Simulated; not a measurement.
# The Eg Raman mode of tetragonal WSi₂ as a pressure gauge: Grüneisen parameter and shift per GPa in LDA

A Raman line that stiffens under compression can report the pressure in a small grain of tetragonal WSi₂, provided its shift per GPa is known. The Eg mode suits this use: it is a degenerate pair in which the silicon atoms move in the basal plane while tungsten rests. We want its slope with pressure, the pressure behind a small shift, and its frequency at a compression too strong for a linear rule. The first attempt at the slope contains an error, which is found and corrected further on.

## Frequencies and pressures near rest

The inputs are harmonic LDA frequencies at the functional's own static volume and at volumes set around it. Starting structures of one or more of the runs came from the Crystallography Open Database. At each volume the cell shape and the atoms were relaxed, so the results belong to hydrostatic pressure, not to uniform scaling of the cell.

| quantity | symbol | value | unit | origin |
| --- | --- | --- | --- | --- |
| volume ratio of the withheld run | $V^*/V_0$ | 0.9 | – | imposed in the run |
| its pressure | $P^*$ | 31.54 | GPa | computed [1] |
| shift read from a spectrum | $\Delta\omega$ | 1.5 | cm⁻¹ | chosen condition |

[1] Computed: unnamed code, plane waves and PAW, LDA, linear response at the zone centre, on cells relaxed at the same level.

Frequency and pressure near rest (shape and atoms relaxed at each volume) (computed: unnamed code, plane waves and PAW, LDA, linear response at the zone centre, on cells relaxed at the same level):

| V/V₀ | ln(V/V₀) | P (GPa) | ω (cm⁻¹) | ln ω |
| --- | --- | --- | --- | --- |
| 0.98 | −0.02020 | 5.034 | 354.84 | 5.87167 |
| 1.00 | 0.00000 | 0.000 | 341.33 | 5.83285 |
| 1.02 | 0.01980 | −4.521 | 328.25 | 5.79378 |

With $L=\ln(V/V_0)$, the mode Grüneisen parameter and the bulk modulus are

$$\gamma=-\frac{\mathrm d\ln\omega}{\mathrm dL},\qquad B=-\frac{\mathrm dP}{\mathrm dL}.$$

For a smooth function $f(L)$, Taylor expansion to steps $h_+$ and $-h_-$ gives

$$\frac{f(h_+)-f(-h_-)}{h_++h_-}=f'(0)+\tfrac12(h_+-h_-)f''(0)+\dots$$

The steps here are nearly equal, so the curvature almost drops out. The outer rows give

$$\gamma=-\frac{5.79378-5.87167}{0.01980-(-0.02020)}=1.947,$$

$$B_0=-\frac{-4.521-5.034}{0.01980-(-0.02020)}=238.9\ \text{GPa}.$$

## First attempt at the slope

Pressure shortens the lattice, so we refer the frequency to a mean lattice constant $a=V^{1/3}$. Since $\mathrm d\ln V=3\,\mathrm d\ln a$, the relative rise in frequency per relative shortening is $3\gamma$. Dividing by the bulk modulus gives

$$\frac{\mathrm d\omega}{\mathrm dP}=\frac{3\gamma\omega_0}{B_0}=\frac{3\times1.947\times341.33}{238.9}=8.35\ \text{cm}^{-1}/\text{GPa}.$$

The units are right, but the table allows a direct check. Between its outer rows the frequency falls from 354.84 to 328.25 cm⁻¹ while the pressure falls from 5.034 to −4.521 GPa. The ratio of the two changes is 2.78 cm⁻¹/GPa, three times smaller.

## The fault and the corrected gauge

The factor of three points to the conversion from volume to length. The quantity $3\gamma$ is a derivative with respect to $\ln a$, whereas $B_0$ converts pressure into a change of $\ln V$. The chain rule needs the same variable in both factors:

$$\frac{\mathrm d\omega}{\mathrm dP}=\frac{\mathrm d\omega}{\mathrm dL}\,\frac{\mathrm dL}{\mathrm dP}=(-\gamma\omega)\left(-\frac1B\right)=\frac{\gamma\omega}{B}.$$

At rest this gives

$$\frac{\mathrm d\omega}{\mathrm dP}=\frac{1.947\times341.33}{238.9}=2.78\ \text{cm}^{-1}/\text{GPa},$$

in agreement with the direct check. Both use the same two rows, so the agreement tests the algebra, not the data. An upward shift of 1.5 cm⁻¹ then stands for

$$P=\frac{\Delta\omega}{\mathrm d\omega/\mathrm dP}=\frac{1.500}{2.78}=0.540\ \text{GPa}.$$

## Strong compression

At $V^*/V_0=0.9$ three laws can be tried. If $\gamma$ is constant, integration of $\mathrm d\ln\omega=-\gamma\,\mathrm dL$ from rest gives

$$\omega^*_{(1)}=\omega_0\left(\frac{V^*}{V_0}\right)^{-\gamma}=341.33\times0.9000^{-1.947}=419.0\ \text{cm}^{-1}.$$

The one-sided differences show that $\gamma$ drifts:

$$\gamma_-=-\frac{5.83285-5.87167}{0-(-0.02020)}=1.922,$$

$$\gamma_+=-\frac{5.79378-5.83285}{0.01980-0}=1.973.$$

These values belong to the midpoints of their intervals, which lie half the full span apart:

$$\gamma'=\frac{\mathrm d\gamma}{\mathrm dL}=\frac{1.973-1.922}{(0.01980+0.02020)/2}=2.6.$$

With $\gamma(L)=\gamma+\gamma'L$, the integral becomes

$$\ln\frac{\omega}{\omega_0}=-\int_0^L(\gamma+\gamma's)\,\mathrm ds=-\gamma L-\tfrac12\gamma'L^2.$$

For $L=\ln0.9000=-0.1054$, the quadratic term is $\tfrac12\gamma'L^2=0.01443$, and

$$\omega^*_{(2)}=341.33\,\exp(1.947\times0.1054-0.01443)=413.0\ \text{cm}^{-1}.$$

The third law extends the linear gauge to the pressure computed at this volume:

$$\omega^*_{(3)}=341.33+2.78\times31.54=429.0\ \text{cm}^{-1}.$$

Less the rest frequency, the three shifts are 77.7, 71.7 and 87.7 cm⁻¹.

| quantity | model | reference value | unit | model less reference |
| --- | --- | --- | --- | --- |
| frequency at V/V₀ = 0.9, constant γ | 419.0 | 413.7 (a) | cm⁻¹ | +5.3 (+1.3 %) |
| frequency at V/V₀ = 0.9, γ with its drift | 413.0 | 413.7 (a) | cm⁻¹ | −0.70 (−0.2 %) |
| frequency at V/V₀ = 0.9, linear in pressure | 429.0 | 413.7 (a) | cm⁻¹ | +15 (+3.7 %) |
| shift from rest, constant γ | 77.7 | 72.4 (a) | cm⁻¹ | +5.3 (+7.3 %) |

(a) Full calculation of the withheld run, as in [1].

## What the comparison shows

The reference is a run at the same LDA level, withheld from the derivation. It tests the extrapolation, not LDA against an experiment. The shift is the stricter measure, because most of the frequency is already present at rest.

The drift of $\gamma$ lowers the constant-$\gamma$ result by 6.0 cm⁻¹, enough to account for its excess. The remaining −0.70 cm⁻¹ comes mainly from holding the drift constant: full calculations at volumes in between show $\gamma'$ falling steadily under compression, from about 2.6 near rest to about 2 near the withheld volume, so the quadratic law lowers the frequency slightly too far.

The linear gauge fails because the crystal stiffens. With $B_0$ held fixed, 31.54 GPa would change $\ln V$ by $31.54/238.9=0.132$ in size, against the actual 0.1054. Read backwards, the reference shift of 72.4 cm⁻¹ would be taken for about 26 GPa, well below the true pressure of the run.

How soon this matters follows from the slope $k=\gamma\omega/B$:

$$\frac{\mathrm d\ln k}{\mathrm dL}=\frac{\gamma'}{\gamma}-\gamma+\frac{\mathrm dB}{\mathrm dP}.$$

The last term uses $\mathrm d\ln B/\mathrm dL=-\mathrm dB/\mathrm dP$. The one-sided bulk moduli from the table, $5.034/0.02020$ GPa under compression and $4.521/0.01980$ GPa under expansion, differ by about 21 GPa. Their midpoints lie about 4.8 GPa apart, half the full pressure span, so $\mathrm dB/\mathrm dP$ is about 4.4. The sum is then about 4, and the slope falls by between one and two per cent per GPa. For the small shift above, the linear rule errs by only about half a per cent.

In a film or under a contact, the stress is rarely hydrostatic. Shear in the basal plane splits the Eg pair, and unequal axial and in-plane stresses move its mean by coefficients other than the one found here. Laser heating usually lowers the line and so hides part of the pressure. Light scattering in a metal may also see a frequency slightly different from the adiabatic one computed here, but an offset that doesn't change with pressure cancels in a shift.

## A gauge at the measured volume

LDA static volumes are usually too small by a few per cent, so a gauge for a real grain is better centred at the measured room-temperature volume. There the frequency is lower and, by the last formula, the slope is higher by about four per cent for each per cent of added volume. Full calculations on the expanded side bear this out: centred at two per cent above the rest volume, the slope is about eight per cent higher. The pressure read from a given shift is then lower by nearly the same proportion.

Measured cost of this study's runs, whether or not they are used above (LDA, Si2W, 3 atoms, cutoff 420 eV), all on 4 threads of Arm Neoverse N1, shared host:

| run | k-mesh | runs | wall time |
| --- | --- | --- | --- |
| cell relaxation | 18×18×18 | 1 | 36 s |
| cell relaxation | 20×20×20 | 10 | 36 to 49 s each |
| DFPT phonons | 20×20×20 | 10 | 2.3 to 2.7 min each |
